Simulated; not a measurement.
## Formation energy and levels of the hydrogen on a lattice site H_O in SrO (Fm-3m)

Wanted: the transition levels of a hydrogen on a lattice site in SrO (Fm-3m), from a cell of 54 host atoms with 1 O taken out and 1 H put in.

Program: an electronic-structure code. Level of theory: place-levels on r2SCAN runs: charge-transition levels and formation energies with image-charge correction and potential alignment at the atomic sites; PAW set soft_1. Results are calculated unless marked as measured.

## (1) The structure

The cell holds 54 atoms: 27 Sr, 26 O and 1 H. Its edges and angles: a = 10.947 Å, b = 10.947 Å, c = 10.947 Å, α = 60.0°, β = 60.0°, γ = 60.0°. It derives from SrO (space group Fm-3m). Nearest the centre at fractional (0.667, 0.667, 0.333): H52 at 0.00 Å, Sr27 at 2.58 Å, Sr33 at 2.58 Å, Sr31 at 2.58 Å, Sr43 at 2.58 Å, Sr45 at 2.58 Å, Sr49 at 2.58 Å, O46 at 3.65 Å.

Coordinates:

```xyz
54
Lattice="0.0000 7.7404 7.7404 7.7404 0.0000 7.7404 7.7404 7.7404 0.0000" Properties=species:S:1:pos:R:3 pbc="T T T"
Sr    2.5801    2.5801    2.5801
O     0.0000    0.0000    0.0000
Sr    5.1603    5.1603    2.5801
O     2.5801    2.5801    0.0000
Sr    7.7404    7.7404    2.5801
O     5.1603    5.1603    0.0000
Sr    5.1603    2.5801    5.1603
O     2.5801    0.0000    2.5801
Sr    7.7404    5.1603    5.1603
O     5.1603    2.5801    2.5801
Sr   10.3205    7.7404    5.1603
O     7.7404    5.1603    2.5801
Sr    7.7404    2.5801    7.7404
O     5.1603    0.0000    5.1603
Sr   10.3205    5.1603    7.7404
O     7.7404    2.5801    5.1603
Sr   12.9007    7.7404    7.7404
O    10.3205    5.1603    5.1603
Sr    2.5801    5.1603    5.1603
O     0.0000    2.5801    2.5801
Sr    5.1603    7.7404    5.1603
O     2.5801    5.1603    2.5801
Sr    7.7404   10.3205    5.1603
O     5.1603    7.7404    2.5801
Sr    5.1603    5.1603    7.7404
O     2.5801    2.5801    5.1603
Sr    7.7404    7.7404    7.7404
O     5.1603    5.1603    5.1603
Sr   10.3205   10.3205    7.7404
O     7.7404    7.7404    5.1603
Sr    7.7404    5.1603   10.3205
O     5.1603    2.5801    7.7404
Sr   10.3205    7.7404   10.3205
O     7.7404    5.1603    7.7404
Sr   12.9007   10.3205   10.3205
O    10.3205    7.7404    7.7404
Sr    2.5801    7.7404    7.7404
O     0.0000    5.1603    5.1603
Sr    5.1603   10.3205    7.7404
O     2.5801    7.7404    5.1603
Sr    7.7404   12.9007    7.7404
O     5.1603   10.3205    5.1603
Sr    5.1603    7.7404   10.3205
O     2.5801    5.1603    7.7404
Sr    7.7404   10.3205   10.3205
O     5.1603    7.7404    7.7404
Sr   10.3205   12.9007   10.3205
O     7.7404   10.3205    7.7404
Sr    7.7404    7.7404   12.9007
O     5.1603    5.1603   10.3205
Sr   10.3205   10.3205   12.9007
H     7.7404    7.7404   10.3205
Sr   12.9007   12.9007   12.9007
O    10.3205   10.3205   10.3205
```

Screening for the image-charge correction: ε∞ = 3.86, ε0 = 21.43, computed on the host (DFPT, PBEsol, on the r2SCAN cell), and a cell off the functional's own equilibrium shifts the ionic part.

The cell's shortest repeat is 10.9 Å.

## (2) Charge states

A transition level is the Fermi level at which two charge states cost the same, so each charge needs its own total energy, at its own relaxed structure.

Random displacements of about 0.05 Å break the site symmetry at the start, so that the relaxation can reach a distorted minimum if there is one. Forces are taken at one point at (¼, ¼, ¼). The cell holds 1 electron more than the neutral one, with a uniform background that keeps it neutral on the whole.

The sampling was tested on the host first: at the k-points planned (1x1x1 shifted 0.25 0.25 0.25) its energy lies 0.003 eV an atom from the dense-mesh value, under the bound of 0.02 eV set for this test; that bounds the host's error, not the defect's.

One of the inputs; charge, spin and start change from state to state.

Input file qm1.relax/input.yaml:

```yaml
crystal:
  lattice:
    - [0.0, 2.58013597, 2.58013597]
    - [2.58013597, 0.0, 2.58013597]
    - [2.58013597, 2.58013597, 0.0]
  atoms:
    - { symbol: Sr, position: [0.5, 0.5, 0.5] }
    - { symbol: O, position: [0.0, 0.0, 0.0] }
  supercell: [3, 3, 3]
  defects: [{ substitution: { at: 51, symbol: H } }]
total_charge: -1
basis:
  ecutwfc: 500
  xc_grid: 2
hamiltonian:
  xc: r2scan
  pseudopotentials: { kind: paw, paw: { folder: soft_1 } }
kpoints:
  mp_grid: { grid: [1, 1, 1], shift: [0.25, 0.25, 0.25] }
scf:
  occupations: { method: fixed }
  max_iter: 60
output:
  forces: true
  charged_corrections: { epsilon: 3.86, static_epsilon: 21.43 }
relax:
  f_tol: 0.02
  max_steps: 80
  random_displacement: { amplitude: 0.05, seed: 9738 }
checkpoint:
  write: "../qm1.relax.run"
  compress: false
  write_wavefunctions: true
  write_every: 100000
```

Launch:

```bash
$ dft run input.yaml --threads 4 --pin off --max-ram 15073MiB --backend cpu --events-out ev --progress --plain --runs-dir out
```

The relaxed structure is kept and the sampling changed to a 2×2×2 shifted mesh.

The run of this state that the levels use, under r2SCAN:

Input file qm1.point/input.yaml:

```yaml
crystal:
  checkpoint: "../qm1.relax.run"
  host: checkpoint
total_charge: -1
basis:
  ecutwfc: 500
  xc_grid: 2
hamiltonian:
  xc: r2scan
  pseudopotentials: { kind: paw, paw: { folder: soft_1 } }
kpoints:
  mp_grid: { grid: [2, 2, 2], shift: [0.5, 0.5, 0.5] }
scf:
  occupations: { method: fermi_dirac, width: 0.01 }
  max_iter: 60
output:
  forces: true
  eigenvalues: true
  charged_corrections:
    epsilon: 3.86
    static_epsilon: 21.43
    defect_position: [0.666667, 0.666667, 0.333333]
  eigenstates: { localisation: true }
  populations: true
  band_densities: [{ bands: [v1, v1] }, { bands: [c1, c1] }]
  write_density: true
  write_potential: true
  volumetric_format: npy
  elf: true
checkpoint:
  read: "../qm1.relax.run"
  write: "../qm1.point.run"
  compress: false
  write_wavefunctions: false
  write_every: 100000
```

Relaxations under r2SCAN at one point at (¼, ¼, ¼); times on 4 threads of Arm Neoverse V2, shared host:

```
charge  moment (μB)  occupations    outcome  steps  largest displacement against the far atoms (Å)     time
    −1            0        fixed  converged      6                                            0.11  2.2 min
     0            1        fixed  converged     12                                            0.11  8.8 min
    +1            0        fixed  converged      5                                            0.10  1.7 min
    +2            1        fixed  converged      4                                            0.10  6.1 min
    −1            2        fixed  converged      9                                            0.11  7.6 min
```

Single points under r2SCAN at a 2×2×2 shifted mesh; times on 4 threads of Arm Neoverse V2, shared host:

```
charge  moment (μB)  occupations    outcome     time
    −1            0  fermi-dirac  converged  2.2 min
     0            1  fermi-dirac  converged  5.1 min
    +1            0  fermi-dirac  converged    2 min
    +2            1  fermi-dirac  converged  5.1 min
    −1            2  fermi-dirac  converged  5.9 min
```

Distances (Å) from H52 to the nearest atoms after relaxation with r2SCAN:

```
charge  moment (μB)       1.       2.       3.       4.       5.       6.
    −1            0  Sr 2.67  Sr 2.67  Sr 2.67  Sr 2.67  Sr 2.69  Sr 2.69
    −1            2  Sr 2.67  Sr 2.68  Sr 2.68  Sr 2.68  Sr 2.69  Sr 2.69
     0            1  Sr 2.68  Sr 2.68  Sr 2.68  Sr 2.68  Sr 2.68  Sr 2.69
    +1            0  Sr 2.68  Sr 2.68  Sr 2.68  Sr 2.68  Sr 2.68  Sr 2.69
    +2            1  Sr 2.68  Sr 2.68  Sr 2.68  Sr 2.68  Sr 2.68  Sr 2.68
```

## (3) place-levels, r2SCAN

A charged cell interacts with its images and the background, and its potential has another zero than the host's. place-levels removes the first by a point-charge model, screened by the static dielectric constant since the ions have relaxed around the charge, and the second by comparing potentials at atoms far from the defect.

The host is a run of the defect-free crystal in the same cutoffs, grids and k-points, so that basis and sampling errors cancel in part in the differences. Its band edges come from a run of the primitive cell that searches the zone for them. Chemical potentials are energies per atom of O (O2 molecule) and H (H2 molecule), run with the same functional and cutoff.

Input file levels.point.yaml:

```yaml
host:
  run: host.point.run
  levels_from: { run: edges.point.run }
states: [qm1.point.run, q0_M1.point.run, qp1.point.run, qp2_M1.point.run, qm1_M2.point.run]
geometry_from:
  qm1.point.run: qm1.relax.run
  q0_M1.point.run: q0_M1.relax.run
  qp1.point.run: qp1.relax.run
  qp2_M1.point.run: qp2_M1.relax.run
  qm1_M2.point.run: qm1_M2.relax.run
chemical_potentials:
  O:
    energy: -565.989614
    dataset: <sha256 of the dataset>
  H:
    energy: -15.945394
    dataset: "<sha256 of the dataset>"
epsilon: 3.86
static_epsilon: 21.43
vertical:
  - { from: qm1.point.run, to: qm1.point_neutral.run }
  - { from: qp1.point.run, to: qp1.point_neutral.run }
  - { from: qp2_M1.point.run, to: qp2_M1.point_neutral.run }
  - { from: qm1_M2.point.run, to: qm1_M2.point_neutral.run }
```

Launch:

```bash
$ dft place-levels levels.point.yaml -- --threads 4 --pin off --max-ram 15073MiB
```

Numbers of over 12 decimals in the logs are rounded to 6 here.

The program printed:

```text
[... repeated set-up lines and file paths are left out, and long positions are rounded to six places ...]
(+2/+1) 0.000 eV above the valence edge (-0.207 eV without the band-filling correction), 3.799 eV under the conduction edge
(+1/0) 3.833 eV above the valence edge (+3.960 eV without the band-filling correction), in the conduction band
(0/-1) 3.857 eV above the valence edge (+4.120 eV without the band-filling correction), in the conduction band
formation energy of charge +2: +2.148 eV with the Fermi level at the valence edge
formation energy of charge +1: +2.148 eV with the Fermi level at the valence edge
formation energy of charge 0: +5.981 eV with the Fermi level at the valence edge
formation energy of charge -1: +9.838 eV with the Fermi level at the valence edge
vertical -1 to 0: no energy, since no alignment is typed
  the change from vertical[0].from (qm1.point.run) to vertical[0].to (qm1.point_neutral.run): by its potential at epsilon 3.86 it is spread over the cell along a vector, with an rms radius of about 7.3 Å (4.1 4.3 4.2 Å across the planes of the cell's [...]
vertical +1 to 0: no energy, since no alignment is typed
  the change from vertical[1].from (qp1.point.run) to vertical[1].to (qp1.point_neutral.run): by its potential at epsilon 3.86 it is spread over the cell along a vector, with an rms radius of about 7.5 Å (4.3 4.3 4.3 Å across the planes of the cell's [...]
vertical +2 to 0: no energy, since no alignment is typed
  the change from vertical[2].from (qp2_M1.point.run) to vertical[2].to (qp2_M1.point_neutral.run): by its potential at epsilon 3.86 it is spread over the cell along a vector, with an rms radius of about 7.5 Å (4.3 4.3 4.3 Å across the planes of the cell's [...]
vertical -1 to 0: no energy, since no alignment is typed
  the change from vertical[3].from (qm1_M2.point.run) to vertical[3].to (qm1_M2.point_neutral.run): by its potential at epsilon 3.86 it stands at 0.656 0.689 0.309, with an rms radius of about 6.3 Å (3.8 3.5 3.7 Å across the planes of the cell's vectors); [...]
  edges by r2scan of host.levels_from (edges.point.run), its mesh sampled to repeats of 32.84 Å (the valence edge +0.086 eV and the conduction edge -0.223 eV from those of the host's own run), gap 3.799 eV; the host is sampled to repeats of 21.89 Å
  the defect's cells are sampled to repeats of 21.89 Å, like sampling
  charge +2: -110893.5794 eV with its correction of +0.143 eV, at epsilon 21.43, aligned at sites: -0.1273 eV, mean over 21 atomic sites at or beyond 5.47 Å from the defect at [0.6667, 0.6667, 0.3333], with -0.000000 for the charge's moments and without [...]
  states[3] (qp2_M1.point.run): levels filled in part (TS 0.008 eV): its energy is of no whole electron's
  charge +1: -110886.2710 eV with its correction of +0.062 eV, at epsilon 21.43, aligned at sites: -0.0376 eV, mean over 21 atomic sites at or beyond 5.47 Å from the defect at [0.6667, 0.6667, 0.3333], with +0.000000 for the charge's moments and without [...]
  charge 0: +0.000 eV for its dipole among its images, +0.000 omitted
  states[1] (q0_M1.point.run): levels filled in part (TS 0.003 eV): its energy is of no whole electron's
  charge -1: -110863.1591 eV with its correction of +0.093 eV, at epsilon 21.43, aligned at sites: +0.0065 eV, mean over 21 atomic sites at or beyond 5.47 Å from the defect at [0.6667, 0.6667, 0.3333], with +0.000000 for the charge's moments and without [...]
  states[0] (qm1.point.run): levels filled in part (TS 0.004 eV): its energy is of no whole electron's
  charge -1: states[4] (qm1_M2.point.run) stands 0.267 eV higher, with a moment of 2.00 μB against 0.00
  states[4] (qm1_M2.point.run): levels filled in part (TS 0.004 eV): its energy is of no whole electron's
  of states[3] (qp2_M1.point.run): it parts from the run at its places by a charge that spreads by about 4.3 Å along one vector (1.5 Å or more is wide), by its potential at epsilon 3.86, taken for that of held ions (one typed too small widens it), where the [...]
  of states[2] (qp1.point.run): how wide its charge is, is not read beside other atoms or cores, and a band state would take no correction. [...]
  of states[1] (q0_M1.point.run): a band-filling correction moves a carrier to the host's band edge, which changes its energy by -0.127 eV; [...]
  of states[0] (qm1.point.run): it parts from the run at its places by a charge that spreads by about 4.3 Å along one vector (1.5 Å or more is wide), by its potential at epsilon 3.86, taken for that of held ions (one typed too small widens it), where the cell [...]
  of states[4] (qm1_M2.point.run): it parts from the run at its places by a charge that spreads by about 3.8 Å along one vector (1.5 Å or more is wide), by its potential at epsilon 3.86, taken for that of held ions (one typed too small widens it), where the [...]
  vertical[0].from (qm1.point.run): levels filled in part (TS 0.004 eV): its energy is of no whole electron's
  of vertical[0].from (qm1.point.run): it parts from the run at its places by a charge that spreads by about 4.3 Å along one vector (1.5 Å or more is wide), by its potential at epsilon 3.86, taken for that of held ions (one typed too small widens it), where [...]
  vertical[0].to (qm1.point_neutral.run): levels filled in part (TS 0.001 eV): its energy is of no whole electron's
  of vertical[0].to (qm1.point_neutral.run): its moments are held at its close (magnetization.spin_locking), by a field of 0.094 eV a Bohr magneton, and its energy and levels are of the state that this holds: a run that lets them go can end lower; [...]
  of vertical[1].from (qp1.point.run): it parts from the run at its places by a charge that spreads by about 4.3 Å along one vector (1.5 Å or more is wide), by its potential at epsilon 3.86, taken for that of held ions (one typed too small widens it), where [...]
  vertical[1].to (qp1.point_neutral.run): levels filled in part (TS 0.005 eV): its energy is of no whole electron's
  of vertical[1].to (qp1.point_neutral.run): its moments are held at its close (magnetization.spin_locking), by a field of 0.098 eV a Bohr magneton, and its energy and levels are of the state that this holds: a run that lets them go can end lower; [...]
  vertical[2].from (qp2_M1.point.run): levels filled in part (TS 0.008 eV): its energy is of no whole electron's
  of vertical[2].from (qp2_M1.point.run): stability_check_not_made; [...]
  vertical[2].to (qp2_M1.point_neutral.run): levels filled in part (TS 0.005 eV): its energy is of no whole electron's
  of vertical[2].to (qp2_M1.point_neutral.run): its moments are held at its close (magnetization.spin_locking), by a field of 0.097 eV a Bohr magneton, and its energy and levels are of the state that this holds: a run that lets them go can end lower; [...]
  vertical[3].from (qm1_M2.point.run): levels filled in part (TS 0.004 eV): its energy is of no whole electron's
  of vertical[3].from (qm1_M2.point.run): its moments are held at its close (magnetization.spin_locking), by a field of 0.211 eV a Bohr magneton, and its energy and levels are of the state that this holds: a run that lets them go can end lower; [...]
  vertical[3].to (qm1_M2.point_neutral.run): levels filled in part (TS 0.004 eV): its energy is of no whole electron's
  of vertical[3].to (qm1_M2.point_neutral.run): its moments are held at its close (magnetization.spin_locking), by a field of 0.096 eV a Bohr magneton, and its energy and levels are of the state that this holds: a run that lets them go can end lower; [...]
```

The job ended after 0.54 s (4 threads of Arm Neoverse V2, shared host).

Under r2SCAN the gap is 3.80 eV, (+2/+1) 0.00 (with band filling), (+1/0) 3.83 (outside the gap) (with band filling), (0/−1) 3.86 (outside the gap) (with band filling) eV.

Levels between the charges placed, in eV above the valence top:

```
        gap (eV)  (+2/+1)  (+1/0)  (0/−1)
r2SCAN      3.80     0.00    3.83    3.86
```

Corrections by state:

```
charge  moment (μB)  image terms and alignment (eV)  band filling (eV)  ε used  over the lowest of its charge, as the program ranks them, band filling apart (eV)
    +2          1.0                           0.143             -0.207   21.43                                                                              0.000
    +1          0.0                           0.062                  -   21.43                                                                              0.000
     0          1.0                           0.000             -0.127       -                                                                              0.000
    −1          0.0                           0.093             -0.390   21.43                                                                              0.000
    −1          2.0                           0.107                  -   21.43                                                                              0.267
```

The charged structures listed were also run neutral, and place-levels reads from each pair, by the potential or the spins, how wide the charge is by which they differ; that can be the carrier of either run.

```
charge  rms radius (Å)  spread where it is widest against the cell (Å)  wide from (Å)  reading
    +2             7.5                                            4.32           1.55     wide
    +1             7.5                                            4.32           1.55     wide
    −1             7.3                                            4.32           1.55     wide
```

The neutral runs of these pairs need not share the spin of the lowest neutral state, and very wide values only mean spread over the cell.

From the program's caveats on the states, each cut to its opening words:

- charge +2 (1 μB), −1: it parts from the run at its places by a charge that spreads by about 4.3 Å along one vector (1.5 Å or more is wide), by its potential at epsilon 3.86, taken [...]
- charge +2 (1 μB): a band-filling correction moves a carrier to the host's band edge, which changes its energy by -0.207 eV
- charge +2 (1 μB), +1, 0 (1 μB), −1, −1 (2 μB): its alignment with the host at atomic sites is doubtful: the cell is too small to show whether the defect's potential has decayed: take a larger one
- charge +2 (1 μB), 0 (1 μB), −1 (2 μB): flagged: stability check not made
- charge +1: how wide its charge is, is not read beside other atoms or cores, and a band state would take no correction
- charge 0 (1 μB): a band-filling correction moves a carrier to the host's band edge, which changes its energy by -0.127 eV
- charge 0 (1 μB): its moments are held at its close (magnetization.spin_locking), by a field of 0.096 eV a Bohr magneton, and its energy and levels are of the state that this [...]
- charge −1: a band-filling correction moves a carrier to the host's band edge, which changes its energy by -0.390 eV
- charge −1: the host's ions (past the first shell or, of a walk that freed a part, those that it held) aren't shown at rest: they stand up to 0.042 Å off their sites, 0.48 [...]
- charge −1 (2 μB): it parts from the run at its places by a charge that spreads by about 3.8 Å along one vector (1.5 Å or more is wide), by its potential at epsilon 3.86, taken [...]
- charge −1 (2 μB): the host's ions (past the first shell or, of a walk that freed a part, those that it held) aren't shown at rest: they stand up to 0.038 Å off their sites, 0.49 [...]
- charge −1 (2 μB): its moments are held at its close (magnetization.spin_locking), by a field of 0.211 eV a Bohr magneton, and its energy and levels are of the state that this [...]

The host's formation energy from the elements is -2.976 eV per atom; it sets how far the chemical potentials can move.

Limit set by the element alone; other compounds of these elements are not counted. Chemical potentials from the elements' reference states: O 0.00 eV, Sr -5.95 eV, H 0.00 eV. Formation energy by charge state (O-rich; gap 3.80 eV):

```
charge  at valence top (eV)  at conduction bottom (eV)  correction included (eV)
    +2                 2.15                       9.75                     -0.06
    +1                 2.15                       5.95                      0.06
     0                 5.98                       5.98                     -0.13
    −1                 9.84                       6.04                     -0.30
```

Fermi level (eV), lowest formation energy (eV) and a bar from the least value:
```
     0.00       2.15 
     0.35       2.49 ###
     0.69       2.84 #####
     1.04       3.18 ########
     1.38       3.53 ###########
     1.73       3.87 ##############
     2.07       4.22 ################
     2.42       4.57 ###################
     2.76       4.91 ######################
     3.11       5.26 #########################
     3.45       5.60 ###########################
     3.80       5.95 ##############################
```

(Part 1 of 2 ends here.)

[Logs are printed without paths, hosts, clocks, repeated set-up lines and the standing remarks that a program may print on its own settings, such as how far it seeks lower states.]

[Hosts, paths, dates, database ids (printed as entryN), source tags and the programs' standing remarks are cut or masked in the printed files.]

[Where a table of states has a column of steps, it counts the stored structures, which are thinned; the runs took as many ionic steps or more.]

[A defect's name tells the site on which it was built; relaxed atoms can leave that site.]

[For some hosts the program warned that the k-mesh of the response run may be too coarse for force constants and the static dielectric constant; such warnings are not shown here.]
